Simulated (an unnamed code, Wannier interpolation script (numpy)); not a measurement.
# NbRu: Hall response under strain

How sensitive is the Hall response of NbRu to the lattice?

Program: the unnamed code. Level of theory: PBE, plane waves, spinors with spin–orbit coupling; Wannier interpolation. Results are calculated unless marked as measured.

**1. Set-up**

Symmetry: C2/m, No. 12, monoclinic system. The conventional cell has a = 4.658 Å, b = 3.274 Å, c = 4.237 Å, α = 90.00°, β = 90.20°, γ = 90.00°. Nb has 4 Ru at 2.68 Å and 4 Nb at 2.85 Å nearest. Nearest to Ru lie 4 Nb at 2.68 Å and 4 Ru at 2.85 Å. Farther neighbours are not listed.

The cell is taken from the Materials Project. The cell comes from a database of computed structures and need not be a phase that has been made.

**2. SCF on spinors, the unnamed code**

Without spin–orbit coupling the spin Hall conductivity of a non-magnetic crystal vanishes, so the run uses two-component states. It also sets the energy scale for the windows of the Wannier step. A path through the zone is solved too, as a test for the model.

Contents of input.yaml:

```yaml
crystal:
  lattice:
    - [2.328933252, -1.637125, 0.0]
    - [2.328933252, 1.637125, 0.0]
    - [-0.0144865691, 0.0, 4.2370870204]
  atoms:
    - { symbol: Nb, position: [0.0, 0.0, 0.0] }
    - { symbol: Ru, position: [0.5, 0.5, 0.5] }
kpoints:
  mp_grid: { grid: [8, 8, 5] }
  band_path:
    path:
      - [0.0, 0.0, 0.0]
      - [-0.3735363265, 0.3735363265, 0.0]
      - [-0.6264636735, -0.3735363265, 0.0]
      - [-0.5, -0.5, 0.0]
      - [0.0, 0.0, 0.0]
      - [-0.5, -0.5, 0.5]
    npoints: 15
scf:
  occupations: { method: fermi_dirac, width: 0.05 }
  n_extra_bands: 25
  max_iter: 120
hamiltonian:
  xc: pbe
magnetization:
  noncollinear: true
  spin_orbit: true
output:
  write_bands: true
  eigenvalues: true
checkpoint:
  write: ck
```

Run with:

```
dft run input.yaml --threads 2 --pin off --max-ram 5120MiB --backend cpu --events-out ev --progress --plain --runs-dir out
```

Numbers of over 12 decimals in the logs are rounded to 6 here.

What it wrote:

```text
scf.n_extra_bands = 25 over 29 filled bands (N_el = 29.0): the run solves 54 bands
Engine: dft, aarch64-unknown-linux-gnu
Pseudopotentials: kind: paw_fr
Pseudopotential: Nb, paw_fr, valence charge 13, recommended cutoff 420 eV (normal), Nb.paw#standard-fr
Pseudopotential: Ru, paw_fr, valence charge 16, recommended cutoff 420 eV (normal), Ru.paw#standard-fr
Functional definition: PBE
[...]
k-point 0: bands = [... 25 lower, 18.3518, 19.3824, 19.3824, 19.7469, 19.7469, 20.6960, 20.6960, 22.5400, ... 21 higher]
  k-point 1: bands = [... 25 lower, 18.4785, 19.1246, 19.1246, 19.6959, 19.6959, 19.9954, 19.9954, 21.6567, ... 21 higher]
  k-point 2: bands = [... 25 lower, 18.6189, 18.8113, 18.8113, 19.1221, 19.1221, 19.6237, 19.6237, 20.1697, ... 21 higher]
  k-point 92: bands = [... 25 lower, 17.6297, 19.2204, 19.2204, 20.4495, 20.4495, 21.2138, 21.2138, 21.7837, ... 21 higher]
[key lines of the parts left out:]
SCF converged after 9 iterations
Magnetization: |M| = 0.0000 μB,  M = (+0.0000, +0.0000, +0.0000) μB
Free energy (F): -10433.698128 eV
Fermi energy:    19.981184 eV
```

Elapsed: 18 s, on 2 threads of Arm Neoverse V2, shared host; peak memory 0.57 GiB; 36 s of CPU time.

Numbers from this step:

- Fermi energy: 19.98 eV

The run, held to time reversal, converged; its Fermi energy lies at 19.98 eV on this program's zero.

**3. The Wannier set**

The dense sums are done on a tight-binding model made from this coarse mesh. The frozen window covers the Fermi energy, where the model has to be best; the outer window reaches high to give the trial orbitals states to project on.

Trial orbitals: Nb 5s, Nb 5p, Nb 4d, Ru 5s, Ru 5p and Ru 4d (36 spinor functions). The windows are counted from the Fermi energy of the run before: outer to 38.9 eV above it, frozen to 3.0 eV.

input.yaml, the sections that differ from step 2:

```yaml
kpoints:
  mp_grid: { grid: [8, 8, 5] }
checkpoint:
  read: ck
output:
  wannier:
    kmesh: [5, 5, 3]
    projections:
      - { species: Nb, l: s, shell: 5 }
      - { species: Nb, l: p, shell: 5 }
      - { species: Nb, l: d, shell: 4 }
      - { species: Ru, l: s, shell: 5 }
      - { species: Ru, l: p, shell: 5 }
      - { species: Ru, l: d, shell: 4 }
    seedname: w
    disentanglement:
      window: [12.83, 58.91]
      frozen_window: [12.83, 22.98]
      conv_tol: 1.0e-07
      mix: 1.0
    minimise: true
    conv_tol: 1.0e-05
    max_iter: 1500
    write_tb: true
# crystal, scf, hamiltonian, magnetization: as in step 2
```

What it wrote:

```text
Nb: the file doesn't list 5p, so it is added from the neutral free atom; the dataset's partial waves leave at most 1.7e-3 of an orbital's norm unspanned inside its sphere
Ru: the file doesn't list 5p, so it is added from the neutral free atom; the dataset's partial waves leave at most 2.3e-2 of an orbital's norm unspanned inside its sphere
[...]
Crystal: 2 atoms, lattice volume = 32.310 Å³
[...]
k-point 2: bands = [... 25 lower, 18.6189, 18.8112, 18.8112, 19.1220, 19.1220, 19.6236, 19.6236, 20.1697, ... 21 higher]
  k-point 92: bands = [... 25 lower, 17.6297, 19.2204, 19.2204, 20.4495, 20.4495, 21.2137, 21.2137, 21.7837, ... 21 higher]
Wannier search: line search 1 of at most 1500: gauge-dependent spread (as the search counts it) 20.0599738 Å², largest recent change 9.0e0 Å² and fall left 1.4e-1 Å² against conv_tol 1.0e-5 Å², 0 stops escaped
[key lines of the parts left out:]
SCF converged after 3 iterations
Magnetization: |M| = 0.0000 μB,  M = (+0.0000, +0.0000, +0.0000) μB
Free energy (F): -10433.698128 eV
Fermi energy:    19.981144 eV
```

It took 58 s on 2 threads; peak memory 0.9 GiB.

This step gave:

- gauge-invariant spread: 32.02 Å²
- total spread: 37.80 Å²
- line searches of the spread: 52
- subspace iterations: 213
- mean miss of frozen states between mesh points: 0.01068 eV

**4. Interpolation on dense meshes**

The spin Berry curvature peaks sharply where spin–orbit coupling splits states near the Fermi energy, so the sum is repeated on finer meshes, and a temperature smooths the occupation step.

A script picks the subspace from the projections, lowers the spread by a short descent, and takes spin and orbital operators from the orthonormalised projections. Pairs of states closer than 0.02 eV are damped in the spin and orbital sums (the key broadening serves the optics alone). Meshes are rounded to multiples of the Wannier mesh, and the results are averaged over the point group, which imposes its zeros and equalities. The tops of the windows are set anew from the energies on the Wannier mesh. The key l_leaves_out drops the listed p shells from the orbital operator. 

Contents of berry.in:

```
seed = w
model = projections
fermi_energy = 19.98118
temperature = 300
threads = 2
electrons = 13
meshes = 10 10 6  25 25 15  40 40 24
reduce_mesh = true
outer_window = 12.83 58.24
frozen_window = 12.83 22.98
subspace_iterations = 15
spread_steps = 150
start = atomic
l_leaves_out = 2 5  # p shells of the metals
broadening = 0.1
bands_file = bands.tsv
path = 0 0 0  -0.37353633 0.37353633 -0  -0.62646367 -0.37353633 0  -0.5 -0.5 0  0 0 0  -0.5 -0.5 0.5
check_window = 1.5
```

Run with:

```
python berry.py berry.in
```

What it wrote:

```text
Wannier interpolation of Berry-phase quantities

 bands 86, functions 36, k-points 75 (5 5 3), neighbours 12
 states in the outer window: 64 to 68; frozen: 18 to 24
 subspace: Omega_I = 32.6294 A^2 after 15 iterations; least singular value of the projections 3.35e-02; spread descent 150 steps; share on the trial orbitals 0.9853
 total spread 39.7840 A^2
   n      centre (A)                     spread (A^2)
   1    0.6354   -0.0001    0.5977     1.2510
   2    0.0011    0.8755   -0.0001     1.2303
   3    0.6322    0.0004   -0.6018     1.2557
   4    0.6296    0.0005   -0.5949     1.2552
   5   -0.6373    0.0006    0.5911     1.2597
   6   -0.6384    0.0005    0.5883     1.2572
[...]
sums are averaged over 8 operations of the point group (4 with time reversal)
 Fermi level of the model for 13 electrons at 300 K: 19.9819 eV (+1 meV from the typed one)

 bands on the path within 1.5 eV of the Fermi level: miss against the run's own, r.m.s. 17.8 meV, largest 66 meV (813 levels)
 model ready after 25 s

 anomalous Hall conductivity at the Fermi level (S/cm)
   mesh            T = 0: yz          zx          xy    |  T: yz          zx          xy       seconds   points summed
   10   10    6          0.0         0.0         0.0  |         0.0         0.0         0.0       0.9       600
   25   25   15          0.0         0.0         0.0  |         0.0         0.0         0.0       3.9      2925
   40   40   24          0.0         0.0         0.0  |         0.0         0.0         0.0      14.0     11250
 mesh 10 10 6: spin Hall z:xy x:yz y:zx     231.9     456.9      -1.0; orbital    3179.4    5021.3    1278.3; Nernst   0.000   0.000   0.000
 mesh 25 25 15: spin Hall z:xy x:yz y:zx      74.9     420.0     -24.4; orbital    3040.9    4713.0    2450.6; Nernst   0.000   0.000   0.000
 mesh 40 40 24: spin Hall z:xy x:yz y:zx     148.2     436.0       3.2; orbital    3141.7    4752.6    2258.6; Nernst   0.000   0.000   0.000
 largest part removed by the averaging on the shifted mesh 10 10 6 (noise of model and mesh): ahc 31, shc 128, ohc 680

 at the Fermi level, T = 300 K: states below 12.993, density of states 2.681 /eV a cell
[...]
plasma energies xx yy zz (eV):    6.637    6.774    7.513
[...]
spin Hall conductivity ((hbar/e) S/cm); rows current, columns field
   x         0.0        9.4        0.0
           -16.1        0.0      436.0
             0.0     -454.2        0.0
   y        -8.3        0.0        1.3
             0.0       -8.1        0.0
             3.2        0.0        2.2
   z         0.0      148.2        0.0
          -165.5        0.0       21.9
             0.0      -24.2        0.0
 orbital (atom-centred) Hall conductivity ((hbar/e) S/cm); rows current, columns field
   x         0.0      -18.8        0.0
            -7.1        0.0     4752.6
             0.0    -4368.2        0.0
   y       -41.3        0.0    -1041.1
             0.0       -2.3        0.0
          2258.6        0.0       -9.7
   z         0.0     3141.7        0.0
         -2675.7        0.0      -12.2
             0.0        1.8        0.0
[...]
done after 44 s
```

The job ended after 44 s (2 threads; peak memory 0.54 GiB).

The model follows the run's bands within 1.5 eV of the Fermi energy to 18 meV r.m.s. and 66 meV at worst, inside the 50 and 400 meV that were set as limits.

On the meshes from coarse to fine the spin Hall component z:xy at 300 K reads 232, 75 and 148 (hbar/e) S/cm. The last step changes it by about 49 %, so the sum is not converged.

T = 300 K, mesh [40, 40, 24]. Spin Hall conductivity against shift of the Fermi energy, zero at the neutral filling; values in (hbar/e) S/cm:

```csv
shift of the Fermi energy (eV),z:xy,x:yz,y:zx
-1.50,-188,-595,23.8
-1.40,-223,-467,-125
-1.30,-316,-281,-496
-1.20,-359,-256,-540
-1.10,-362,-231,-401
-1.00,-348,-274,-493
-0.90,-372,-172,-312
-0.80,-352,-121,-287
-0.65,-223,-143,-282
-0.55,-130,-120,-321
-0.45,21.8,-56.5,-232
-0.35,299,-3.8,-113
-0.25,184,89.5,96.8
-0.15,233,109,73.1
-0.05,185,264,7.4
0.00,148,436,3.2
0.05,136,497,17.4
0.15,25.5,272,4.1
0.25,-74.4,215,-12.6
0.35,-302,152,89.4
0.45,-521,93.5,113
0.55,-330,49.6,26.8
0.65,-370,77.4,8.9
0.80,-79.2,260,-49.8
0.90,-7.8,148,-20.2
1.00,-18,97.8,94.5
1.10,40.6,73.3,234
1.20,67.3,31.8,254
1.30,94.3,26.7,108
1.40,65.3,36.9,52
1.50,64.9,81,-61.3
```

**5. SCF on spinors, the unnamed code**

The cell is changed (volume strain -0.030, counted from the unstrained cell), and the chain is run anew.

The cell differs from the one that the last finished run ended in (a 2.847 → 2.818 Å, b 2.847 → 2.818 Å, c 4.237 → 4.194 Å).

input.yaml, the sections that differ from step 3:

```yaml
crystal:
  lattice:
    - [2.30540707, -1.62058725, 0.0]
    - [2.30540707, 1.62058725, 0.0]
    - [-0.01434023, 0.0, 4.19428524]
  atoms:
    - { symbol: Nb, position: [0.0, 0.0, 0.0] }
    - { symbol: Ru, position: [0.5, 0.5, 0.5] }
kpoints:
  mp_grid: { grid: [8, 8, 5] }
  band_path:
    path:
      - [0.0, 0.0, 0.0]
      - [-0.3735363255, 0.3735363255, 0.0]
      - [-0.6264636745, -0.3735363255, 0.0]
      - [-0.5, -0.5, 0.0]
      - [0.0, 0.0, 0.0]
      - [-0.5, -0.5, 0.5]
    npoints: 15
output:
  write_bands: true
  eigenvalues: true
checkpoint:
  write: ck
# scf, hamiltonian, magnetization: as in step 3
```

Run with:

```
dft run input.yaml --threads 2 --pin off --max-ram 5120MiB --backend cpu --events-out ev --progress --plain --runs-dir out
```

What it wrote:

```text
[...]
Crystal: 2 atoms, lattice volume = 31.341 Å³
Basis set: ecut = 420 eV, 619 PW (Γ)
Bands: 54, of which v1, the nominal top of the filled ones, is band 29 counted from 1 (28 counted from 0)
Symmetry: 4 space group operations + 4 with time reversal
[...]
k-points: 93 of 320
Projection manifold: j_resolved (fully-relativistic pseudo-atomic orbitals)
[...]
k-point 0: bands = [... 25 lower, 19.0160, 20.0804, 20.0804, 20.4729, 20.4729, 21.4676, 21.4676, 23.3950, ... 21 higher]
  k-point 1: bands = [... 25 lower, 19.1506, 19.8088, 19.8088, 20.4180, 20.4180, 20.7446, 20.7446, 22.4814, ... 21 higher]
  k-point 2: bands = [... 25 lower, 19.2791, 19.5058, 19.5058, 19.8196, 19.8196, 20.3396, 20.3396, 20.9137, ... 21 higher]
  k-point 92: bands = [... 25 lower, 18.2717, 19.9238, 19.9238, 21.1910, 21.1910, 22.0185, 22.0185, 22.5759, ... 21 higher]
[key lines of the parts left out:]
SCF converged after 9 iterations
Magnetization: |M| = 0.0000 μB,  M = (+0.0000, +0.0000, +0.0000) μB
Free energy (F): -10433.691807 eV
Fermi energy:    20.716887 eV
```

It took 18 s on 2 threads; peak memory 0.56 GiB.

Read from the output:

```yaml
fermi_energy: 20.72 eV
```

The run, held to time reversal, converged; its Fermi energy lies at 20.72 eV on this program's zero.

**6. The Wannier set**

The Wannier step is made anew for this run.

Trial orbitals: Nb 5s, Nb 5p, Nb 4d, Ru 5s, Ru 5p and Ru 4d (36 spinor functions). The windows are counted from the Fermi energy of the run before: outer to 39.7 eV above it, frozen to 3.0 eV.

input.yaml, the sections that differ from step 5:

```yaml
kpoints:
  mp_grid: { grid: [8, 8, 5] }
checkpoint:
  read: ck
output:
  wannier:
    kmesh: [5, 5, 3]
    projections:
      - { species: Nb, l: s, shell: 5 }
      - { species: Nb, l: p, shell: 5 }
      - { species: Nb, l: d, shell: 4 }
      - { species: Ru, l: s, shell: 5 }
      - { species: Ru, l: p, shell: 5 }
      - { species: Ru, l: d, shell: 4 }
    seedname: w
    disentanglement: { window: [13.45, 60.45], frozen_window: [13.45, 23.72] }
# crystal, scf, hamiltonian, magnetization: as in step 5
```

What it wrote:

```text
[...]
Crystal: 2 atoms, lattice volume = 31.341 Å³
Basis set: ecut = 420 eV, 619 PW (Γ)
Bands: 54, of which v1, the nominal top of the filled ones, is band 29 counted from 1 (28 counted from 0)
Symmetry: 4 space group operations + 4 with time reversal
[...]
k-points: 93 of 320
Projection manifold: j_resolved (fully-relativistic pseudo-atomic orbitals)
[...]
k-point 0: bands = [... 25 lower, 19.0159, 20.0803, 20.0803, 20.4729, 20.4729, 21.4676, 21.4676, 23.3950, ... 21 higher]
  k-point 1: bands = [... 25 lower, 19.1506, 19.8087, 19.8087, 20.4180, 20.4180, 20.7445, 20.7445, 22.4814, ... 21 higher]
  k-point 2: bands = [... 25 lower, 19.2791, 19.5058, 19.5058, 19.8196, 19.8196, 20.3396, 20.3396, 20.9137, ... 21 higher]
  k-point 92: bands = [... 25 lower, 18.2717, 19.9238, 19.9238, 21.1910, 21.1910, 22.0184, 22.0184, 22.5759, ... 21 higher]
[key lines of the parts left out:]
SCF converged after 3 iterations
Magnetization: |M| = 0.0000 μB,  M = (+0.0000, +0.0000, +0.0000) μB
Free energy (F): -10433.691807 eV
Fermi energy:    20.716859 eV
```

Elapsed: 45 s, on 2 threads; peak memory 0.84 GiB.

The run wrote the overlaps, projections and energies for the next step.

**7. Interpolation on dense meshes**

The script again builds its own model from the overlaps and sums it.

Contents of berry.in:

```
seed = w
model = projections
fermi_energy = 20.71689
temperature = 300
threads = 2
electrons = 13
meshes = 15 15 9  25 25 15  40 40 24
reduce_mesh = true
outer_window = 13.45 59.47
frozen_window = 13.45 23.72
subspace_iterations = 15
spread_steps = 150
start = atomic
broadening = 0.05
bands_file = bands.tsv
path = 0 0 0  -0.37353633 0.37353633 -0  -0.62646367 -0.37353633 0  -0.5 -0.5 0  0 0 0  -0.5 -0.5 0.5
check_window = 1.5
```

Run with:

```
python berry.py berry.in
```

What it wrote:

```text
Wannier interpolation of Berry-phase quantities

 bands 86, functions 36, k-points 75 (5 5 3), neighbours 12
 states in the outer window: 64 to 68; frozen: 16 to 24
 subspace: Omega_I = 32.5084 A^2 after 15 iterations; least singular value of the projections 3.16e-02; spread descent 150 steps; share on the trial orbitals 0.9854
 total spread 39.2485 A^2
   n      centre (A)                     spread (A^2)
   1   -0.6296   -0.0013   -0.5961     1.2587
   2   -0.0015   -0.8704    0.0009     1.2339
   3   -0.6373   -0.0012    0.5883     1.2557
   4   -0.6430    0.0005    0.5843     1.2532
   5    0.6377    0.0004   -0.5896     1.2572
   6    0.6339   -0.0013   -0.5941     1.2567
[...]
sums are averaged over 8 operations of the point group (4 with time reversal)
 Fermi level of the model for 13 electrons at 300 K: 20.7195 eV (+3 meV from the typed one)

 bands on the path within 1.5 eV of the Fermi level: miss against the run's own, r.m.s. 27.5 meV, largest 111 meV (772 levels)
 model ready after 26 s

 anomalous Hall conductivity at the Fermi level (S/cm)
   mesh            T = 0: yz          zx          xy    |  T: yz          zx          xy       seconds   points summed
   15   15    9          0.0         0.0         0.0  |         0.0         0.0         0.0       2.7      2025
   25   25   15          0.0         0.0         0.0  |         0.0         0.0         0.0       3.8      2925
   40   40   24          0.0         0.0         0.0  |         0.0         0.0         0.0      14.0     11250
 mesh 15 15 9: spin Hall z:xy x:yz y:zx     205.1     573.6     -73.9; orbital    3364.7    5277.4    2232.7; Nernst   0.000   0.000   0.000
 mesh 25 25 15: spin Hall z:xy x:yz y:zx      68.7     391.9      -6.7; orbital    3854.3    5233.2    2581.3; Nernst   0.000   0.000   0.000
 mesh 40 40 24: spin Hall z:xy x:yz y:zx     155.4     437.9      23.8; orbital    3945.7    5357.3    2389.9; Nernst   0.000   0.000   0.000
 largest part removed by the averaging on the shifted mesh 15 15 9 (noise of model and mesh): ahc 38, shc 90, ohc 720

 at the Fermi level, T = 300 K: states below 12.995, density of states 2.552 /eV a cell
[...]
plasma energies xx yy zz (eV):    6.685    6.931    7.686
[...]
spin Hall conductivity ((hbar/e) S/cm); rows current, columns field
   x         0.0       -0.8        0.0
            15.0        0.0      437.9
             0.0     -453.9        0.0
   y       -10.5        0.0        8.9
             0.0        7.6        0.0
            23.8        0.0       26.6
   z         0.0      155.4        0.0
          -181.9        0.0        5.8
             0.0      -15.5        0.0
 orbital (atom-centred) Hall conductivity ((hbar/e) S/cm); rows current, columns field
   x         0.0      -27.6        0.0
             6.3        0.0     5357.3
             0.0    -4780.8        0.0
   y       -26.3        0.0    -1493.1
             0.0        1.7        0.0
          2389.9        0.0      -35.6
   z         0.0     3945.7        0.0
         -2822.3        0.0       18.1
             0.0       18.3        0.0
[...]
done after 47 s
```

The job ended after 47 s (2 threads; peak memory 0.54 GiB).

The model follows the run's bands within 1.5 eV of the Fermi energy to 27 meV r.m.s. and 111 meV at worst, inside the 50 and 400 meV that were set as limits.

On the meshes from coarse to fine the spin Hall component z:xy at 300 K reads 205, 69 and 155 (hbar/e) S/cm. The last step changes it by about 56 %, so the sum is not converged.

(Part 1 of 2 ends here.)

[Logs and program files are shortened in this print: banners, set-up blocks, solver, clock and traceback lines can be left out without a mark of their own.]

[Logs are printed without paths, hosts, clocks, repeated set-up lines and the standing remarks that a program may print on its own settings, such as how far it seeks lower states.]

[Hosts, paths, dates, database ids (printed as entryN), source tags and the programs' standing remarks are cut or masked in the printed files.]

[Where a cell is said to come from a database of computed structures, the database is the Materials Project.]

[Lattice constants of own cells that a recipe calls measured were typed without a cited source.]
